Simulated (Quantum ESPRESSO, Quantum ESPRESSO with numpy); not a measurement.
# C (Diamond): band edges against volume, part 3 of 3

How do the gap and the masses of C (Diamond) follow its volume? The cell was relaxed beforehand at this level; its volume lies 0.4 % over that of the starting entry.

Quantum ESPRESSO 7.5; DFT PBE, scalar-relativistic, plane waves, PseudoDojo norm-conserving pseudopotentials, table sr-pbe-0.4.1-standard.

So far, gap (eV): step 4 (band edges, V/V0 = 1) 4.17; step 10 (cell volume -4.0 %) 4.27; step 12 (cell volume +4.0 %) 4.08; step 14 (cell volume -6.0 %) 4.32; step 16 (cell volume +6.0 %) 4.04.

## Step 17: Cell, V/V0 = 0.91

The cell differs from the one that the last finished run ended in (a 2.575 → 2.447 Å, b 2.575 → 2.447 Å, c 2.575 → 2.447 Å).

scf.in

```
 &control
    calculation='scf',
    prefix='x',
    outdir='./tmp',
    pseudo_dir='./pseudo',
    tprnfor=.true.,
    tstress=.true.,
 /
 &system
    ibrav=0,
    nat=2,
    ntyp=1,
    ecutwfc=82.0,
    occupations='smearing',
    smearing='gaussian',
    degauss=0.001,
 /
 &electrons
    conv_thr=1.0d-10,
    mixing_beta=0.7,
    electron_maxstep=100,
 /
ATOMIC_SPECIES
 C      12.0110  C.upf
CELL_PARAMETERS angstrom
     0.000000000    1.730601703    1.730601703
     1.730601703    0.000000000    1.730601703
     1.730601703    1.730601703    0.000000000
ATOMIC_POSITIONS crystal
 C      0.500000000   0.500000000   0.500000000
 C      0.750000000   0.750000000   0.750000000
K_POINTS automatic
 8 8 8 0 0 0
```

The run is started by

```sh
$ OMP_NUM_THREADS=1 mpirun -n 4 pw.x -nk 4 -in scf.in > scf.out
```

The program printed:

```text
[banner, memory and clock lines left out]
Program PWSCF v.7.5

     Message from routine setup:
     using ibrav=0 with symmetry is DISCOURAGED, use correct ibrav instead

     G-vector sticks info

     bravais-lattice index     =            0
     lattice parameter (alat)  =       4.6250  a.u.
     unit-cell volume          =      69.9549 (a.u.)^3
     number of atoms/cell      =            2
     number of atomic types    =            1
[...]
Total force =     0.000000     Total SCF correction =     0.000000

     Computing stress (Cartesian axis) and pressure

          total   stress  (Ry/bohr**3)                   (kbar)     P=      485.85
   0.00330274  -0.00000000   0.00000000          485.85       -0.00        0.00
  -0.00000000   0.00330274   0.00000000           -0.00      485.85        0.00
  -0.00000000   0.00000000   0.00330274           -0.00        0.00      485.85

     XML data file, charge density, pseudopotentials, collected wavefunctions
[key lines of the parts left out:]
!    total energy              =     -24.06499348 Ry
the Fermi energy is    17.9483 ev
convergence has been achieved in   7 iterations
```

Elapsed: 1.2 s, on 4 MPI ranks of Arm Neoverse V2, shared host; peak memory 0.16 GiB.

The pressure is 48.59 GPa.

The run ends at a pressure of 48.59 GPa.

## Step 18: Band edges, V/V0 = 0.91

bands.in

```
 &control
  verbosity = 'high'
    calculation='bands',
    prefix='x',
    outdir='./tmp',
    pseudo_dir='./pseudo',
 /
 &system
  nbnd = 12
    ibrav=0,
    nat=2,
    ntyp=1,
    ecutwfc=82.0,
    occupations='smearing',
    smearing='gaussian',
    degauss=0.001,
 /
 &electrons
  diago_full_acc = .true.
  diago_thr_init = 1.0d-9
    conv_thr=1.0d-10,
    mixing_beta=0.7,
    electron_maxstep=100,
 /
ATOMIC_SPECIES
 C      12.0110  C.upf
CELL_PARAMETERS angstrom
     0.000000000    1.730601703    1.730601703
     1.730601703    0.000000000    1.730601703
     1.730601703    1.730601703    0.000000000
ATOMIC_POSITIONS crystal
 C      0.500000000   0.500000000   0.500000000
 C      0.750000000   0.750000000   0.750000000
K_POINTS crystal
 106
   0.000000000  0.365211602  0.365211602 1
   0.000000000  0.376228954  0.376228954 1
   0.011017353  0.365211602  0.376228954 1
   0.011017353  0.376228954  0.365211602 1
   0.007790445  0.373002047  0.380792491 1
  -0.007790445  0.373002047  0.365211602 1
   0.007790445  0.380792491  0.373002047 1
  -0.007790445  0.365211602  0.373002047 1
      [... 98 more points cut here ...]
```

The run is started by

```sh
$ OMP_NUM_THREADS=1 mpirun -n 4 pw.x -nk 4 -in bands.in > bands.out
```

The program printed:

```text
[banner, memory and clock lines left out]
Program PWSCF v.7.5

     Atomic positions and unit cell read from directory:
     ./tmp/x.save/

     Message from routine setup:
     using ibrav=0 with symmetry is DISCOURAGED, use correct ibrav instead

     G-vector sticks info

     bravais-lattice index     =            0
     lattice parameter (alat)  =       4.6250  a.u.
     unit-cell volume          =      69.9549 (a.u.)^3
     number of atoms/cell      =            2
     number of atomic types    =            1
     number of electrons       =         8.00
[...]
38.8837  40.0304  50.0142  51.0324

          k = 0.5165 0.0156 0.0000 (   869 PWs)   bands (ev):

    -2.5770   6.4379   8.8529   8.8630  19.4685  22.3580  31.1138  31.1350
    38.7457  39.9453  49.5109  51.2256

          k = 0.5165 0.0000 0.0156 (   869 PWs)   bands (ev):

    -2.5770   6.4379   8.8529   8.8630  19.4685  22.3580  31.1138  31.1350
    38.7457  39.9453  49.5109  51.2256

     [... levels at further points cut ...]
          k = 0.0067-0.0067-0.0067 (   893 PWs)   bands (ev):

    -7.6919  15.0284  15.0435  15.0435  20.9345  20.9345  20.9416  30.5022
    35.5475  42.8266  42.8266  43.7157

     XML data file, pseudopotentials, collected wavefunctions
```

Elapsed: 2.6 s, on 4 MPI ranks; peak memory 0.16 GiB; 10 s of CPU time.

Principal masses from central differences at 0.008 and 0.03 1/Å; none where several bands meet, where no mass tensor could be fitted or where the gap at the point is too small for a parabola; 0.04 and 0.08 1/Å away from Γ, extrapolated to zero step, since the plane-wave count jumps with k. Band extrema:

| band | point | k1 | k2 | k3 | valleys in the zone | degeneracy | E - E_VBM (eV) | direct gap there (eV) | m1 (m_e) | m2 (m_e) | m3 (m_e) | DOS mass of one valley (m_e) | conductivity mass (m_e) | non-parabolicity (1/eV) |
| --- | --- | --- | --- | --- | --- | --- | --- | --- | --- | --- | --- | --- | --- | --- |
| conduction | Γ-X 0.73 | 0 | 0.3652 | 0.3652 | 6 | 1 | 4.399 | 10.58 | 0.288 | 0.288 | 1.71 | 0.522 | 0.399 | - |
| valence | Γ | 0 | 0 | 0 | 1 | 3 | 0 | 5.879 | - | - | - | - | - | - |

The gap is 4.399 eV, +224 meV against the first member of the series.

## Step 19: Cell, V/V0 = 0.88

The cell differs from the one that the last finished run ended in (a 2.447 → 2.420 Å, b 2.447 → 2.420 Å, c 2.447 → 2.420 Å).

scf.in, as its differences from that of step 17:

```diff
@@ -25,5 +25,5 @@
 CELL_PARAMETERS angstrom
-     0.000000000    1.730601703    1.730601703
-     1.730601703    0.000000000    1.730601703
-     1.730601703    1.730601703    0.000000000
+     0.000000000    1.711371204    1.711371204
+     1.711371204    0.000000000    1.711371204
+     1.711371204    1.711371204    0.000000000
 ATOMIC_POSITIONS crystal
```

The run is started by

```sh
$ OMP_NUM_THREADS=1 mpirun -n 4 pw.x -nk 4 -in scf.in > scf.out
```

The program printed:

```text
[banner, memory and clock lines left out]
Program PWSCF v.7.5

     Message from routine setup:
     using ibrav=0 with symmetry is DISCOURAGED, use correct ibrav instead

     G-vector sticks info

     bravais-lattice index     =            0
     lattice parameter (alat)  =       4.5736  a.u.
     unit-cell volume          =      67.6487 (a.u.)^3
     number of atoms/cell      =            2
     number of atomic types    =            1
[...]
Total force =     0.000000     Total SCF correction =     0.000000

     Computing stress (Cartesian axis) and pressure

          total   stress  (Ry/bohr**3)                   (kbar)     P=      699.64
   0.00475604   0.00000000  -0.00000000          699.64        0.00       -0.00
   0.00000000   0.00475604  -0.00000000            0.00      699.64       -0.00
  -0.00000000  -0.00000000   0.00475604           -0.00       -0.00      699.64

     XML data file, charge density, pseudopotentials, collected wavefunctions
[key lines of the parts left out:]
!    total energy              =     -24.05570434 Ry
the Fermi energy is    18.7693 ev
convergence has been achieved in   7 iterations
```

It took 1.2 s on 4 MPI ranks; peak memory 0.16 GiB.

The pressure is 69.96 GPa.

The run ends at a pressure of 69.96 GPa.

## Step 20: Band edges, V/V0 = 0.88

bands.in

```
 &control
  verbosity = 'high'
    calculation='bands',
    prefix='x',
    outdir='./tmp',
    pseudo_dir='./pseudo',
 /
 &system
  nbnd = 12
    ibrav=0,
    nat=2,
    ntyp=1,
    ecutwfc=82.0,
    occupations='smearing',
    smearing='gaussian',
    degauss=0.001,
 /
 &electrons
  diago_full_acc = .true.
  diago_thr_init = 1.0d-9
    conv_thr=1.0d-10,
    mixing_beta=0.7,
    electron_maxstep=100,
 /
ATOMIC_SPECIES
 C      12.0110  C.upf
CELL_PARAMETERS angstrom
     0.000000000    1.711371204    1.711371204
     1.711371204    0.000000000    1.711371204
     1.711371204    1.711371204    0.000000000
ATOMIC_POSITIONS crystal
 C      0.500000000   0.500000000   0.500000000
 C      0.750000000   0.750000000   0.750000000
K_POINTS crystal
 106
   0.000000000  0.366737041  0.366737041 1
   0.000000000  0.377631969  0.377631969 1
   0.010894927  0.366737041  0.377631969 1
   0.010894927  0.377631969  0.366737041 1
   0.007703877  0.374440919  0.382144796 1
  -0.007703877  0.374440919  0.366737041 1
   0.007703877  0.382144796  0.374440919 1
  -0.007703877  0.366737041  0.374440919 1
      [... 98 more points cut here ...]
```

The run is started by

```sh
$ OMP_NUM_THREADS=1 mpirun -n 4 pw.x -nk 4 -in bands.in > bands.out
```

The program printed:

```text
[banner, memory and clock lines left out]
Program PWSCF v.7.5

     Atomic positions and unit cell read from directory:
     ./tmp/x.save/

     Message from routine setup:
     using ibrav=0 with symmetry is DISCOURAGED, use correct ibrav instead

     G-vector sticks info

     bravais-lattice index     =            0
     lattice parameter (alat)  =       4.5736  a.u.
     unit-cell volume          =      67.6487 (a.u.)^3
     number of atoms/cell      =            2
     number of atomic types    =            1
     number of electrons       =         8.00
[...]
40.3253  41.2931  51.2998  52.3548

          k = 0.5186 0.0154-0.0000 (   844 PWs)   bands (ev):

    -2.2426   6.9034   9.2940   9.3036  20.2111  23.0707  32.2746  32.2959
    40.1928  41.2023  50.7922  52.5561

          k = 0.5186-0.0000 0.0154 (   844 PWs)   bands (ev):

    -2.2426   6.9034   9.2940   9.3036  20.2111  23.0707  32.2746  32.2959
    40.1928  41.2023  50.7922  52.5561

     [... levels at further points cut ...]
          k = 0.0067-0.0067-0.0067 (   869 PWs)   bands (ev):

    -7.5190  15.6880  15.7033  15.7033  21.6902  21.6902  21.6975  31.9803
    36.6775  43.8927  43.8927  44.7796

     XML data file, pseudopotentials, collected wavefunctions
```

The job ended after 2.5 s (4 MPI ranks; peak memory 0.16 GiB; 9.8 s of CPU time).

Principal masses from central differences at 0.008 and 0.03 1/Å; none where several bands meet, where no mass tensor could be fitted or where the gap at the point is too small for a parabola; 0.04 and 0.08 1/Å away from Γ, extrapolated to zero step, since the plane-wave count jumps with k. Band extrema:

| band | point | k1 | k2 | k3 | valleys in the zone | degeneracy | E - E_VBM (eV) | direct gap there (eV) | m1 (m_e) | m2 (m_e) | m3 (m_e) | DOS mass of one valley (m_e) | conductivity mass (m_e) | non-parabolicity (1/eV) |
| --- | --- | --- | --- | --- | --- | --- | --- | --- | --- | --- | --- | --- | --- | --- |
| conduction | Γ-X 0.73 | 0 | 0.3667 | 0.3667 | 6 | 1 | 4.481 | 10.88 | 0.288 | 0.288 | 1.74 | 0.525 | 0.399 | - |
| valence | Γ | 0 | 0 | 0 | 1 | 3 | 0 | 5.975 | - | - | - | - | - | - |

The gap is 4.481 eV, +307 meV against the first member of the series.

## Step 21: The series

This step: DFT PBE, scalar-relativistic, plane waves, PseudoDojo norm-conserving pseudopotentials, table sr-pbe-0.4.1-standard (Quantum ESPRESSO with numpy post-processing).

Volume imposed; symmetry fixes shape and sites; hole masses are thermal values and scatter by a few per cent. Series, by row:

| V/V0 | strain of the first free axis | strain of the second free axis | pressure (GPa) | volume (Å³/atom) | gap (eV) | VBM | CBM | electron conductivity mass (m_e) | hole conductivity mass (m_e) |
| --- | --- | --- | --- | --- | --- | --- | --- | --- | --- |
| 0.88 | - | - | 69.96 | 5.012 | 4.481 | Γ | Γ-X 0.73 | 0.399 | 0.445 |
| 0.91 | - | - | 48.59 | 5.183 | 4.399 | Γ | Γ-X 0.73 | 0.399 | 0.45 |
| 0.94 | - | - | 30.05 | 5.354 | 4.32 | Γ | Γ-X 0.73 | 0.398 | 0.453 |
| 0.96 | - | - | 19.09 | 5.468 | 4.27 | Γ | Γ-X 0.73 | 0.4 | 0.455 |
| 0.98 | - | - | 9.1 | 5.582 | 4.221 | Γ | Γ-X 0.72 | 0.399 | 0.456 |
| 1 | - | - | 0.01 | 5.696 | 4.174 | Γ | Γ-X 0.72 | 0.399 | 0.458 |
| 1.02 | - | - | -8.25 | 5.81 | 4.128 | Γ | Γ-X 0.72 | 0.399 | 0.457 |
| 1.04 | - | - | -15.78 | 5.924 | 4.084 | Γ | Γ-X 0.72 | 0.401 | 0.461 |
| 1.06 | - | - | -22.64 | 6.037 | 4.04 | Γ | Γ-X 0.72 | 0.4 | 0.461 |

## Step 22: Summary of results

```json
{
 "V/V0 = 0.88": "gap 4.481 eV, electron conductivity mass 0.399 mₑ, pressure 70.0 GPa",
 "V/V0 = 0.91": "gap 4.399 eV, electron conductivity mass 0.399 mₑ, pressure 48.6 GPa",
 "V/V0 = 0.94": "gap 4.320 eV, electron conductivity mass 0.398 mₑ, pressure 30.1 GPa",
 "V/V0 = 0.96": "gap 4.270 eV, electron conductivity mass 0.4 mₑ, pressure 19.1 GPa",
 "V/V0 = 0.98": "gap 4.221 eV, electron conductivity mass 0.399 mₑ, pressure 9.1 GPa",
 "V/V0 = 1": "gap 4.174 eV, electron conductivity mass 0.399 mₑ, pressure 0.0 GPa",
 "V/V0 = 1.02": "gap 4.128 eV, electron conductivity mass 0.399 mₑ, pressure -8.2 GPa",
 "V/V0 = 1.04": "gap 4.084 eV, electron conductivity mass 0.401 mₑ, pressure -15.8 GPa",
 "V/V0 = 1.06": "gap 4.040 eV, electron conductivity mass 0.4 mₑ, pressure -22.6 GPa"
}
```

**Reading.** A parabola through the 5 volumes nearest rest with the conduction minimum at Γ–X gives dE_g/dlnV = -2.33 eV at V/V0 = 1, and the pressures give a bulk modulus of 434 GPa there, so the gap moves by 5 meV/GPa. The structure type is kept, and no dislocations or phase changes relieve the strain. Masses in the series are curvatures where the edge is a single band and thermal averages where it is degenerate or crowded, so they are not all alike in kind. Semilocal functionals usually give gaps that are too small, and light masses that are too light along with them. Without spin–orbit coupling the valence top is threefold; the coupling would split off one band and change the heavy-hole masses.

[Launcher and loader lines and one remark on files are left out of these logs.]

[Logs are printed without paths, hosts, clocks, repeated set-up lines and the standing remarks that a program may print on its own settings, such as how far it seeks lower states.]

[Hosts, paths, dates, database ids (printed as entryN), source tags and the programs' standing remarks are cut or masked in the printed files.]
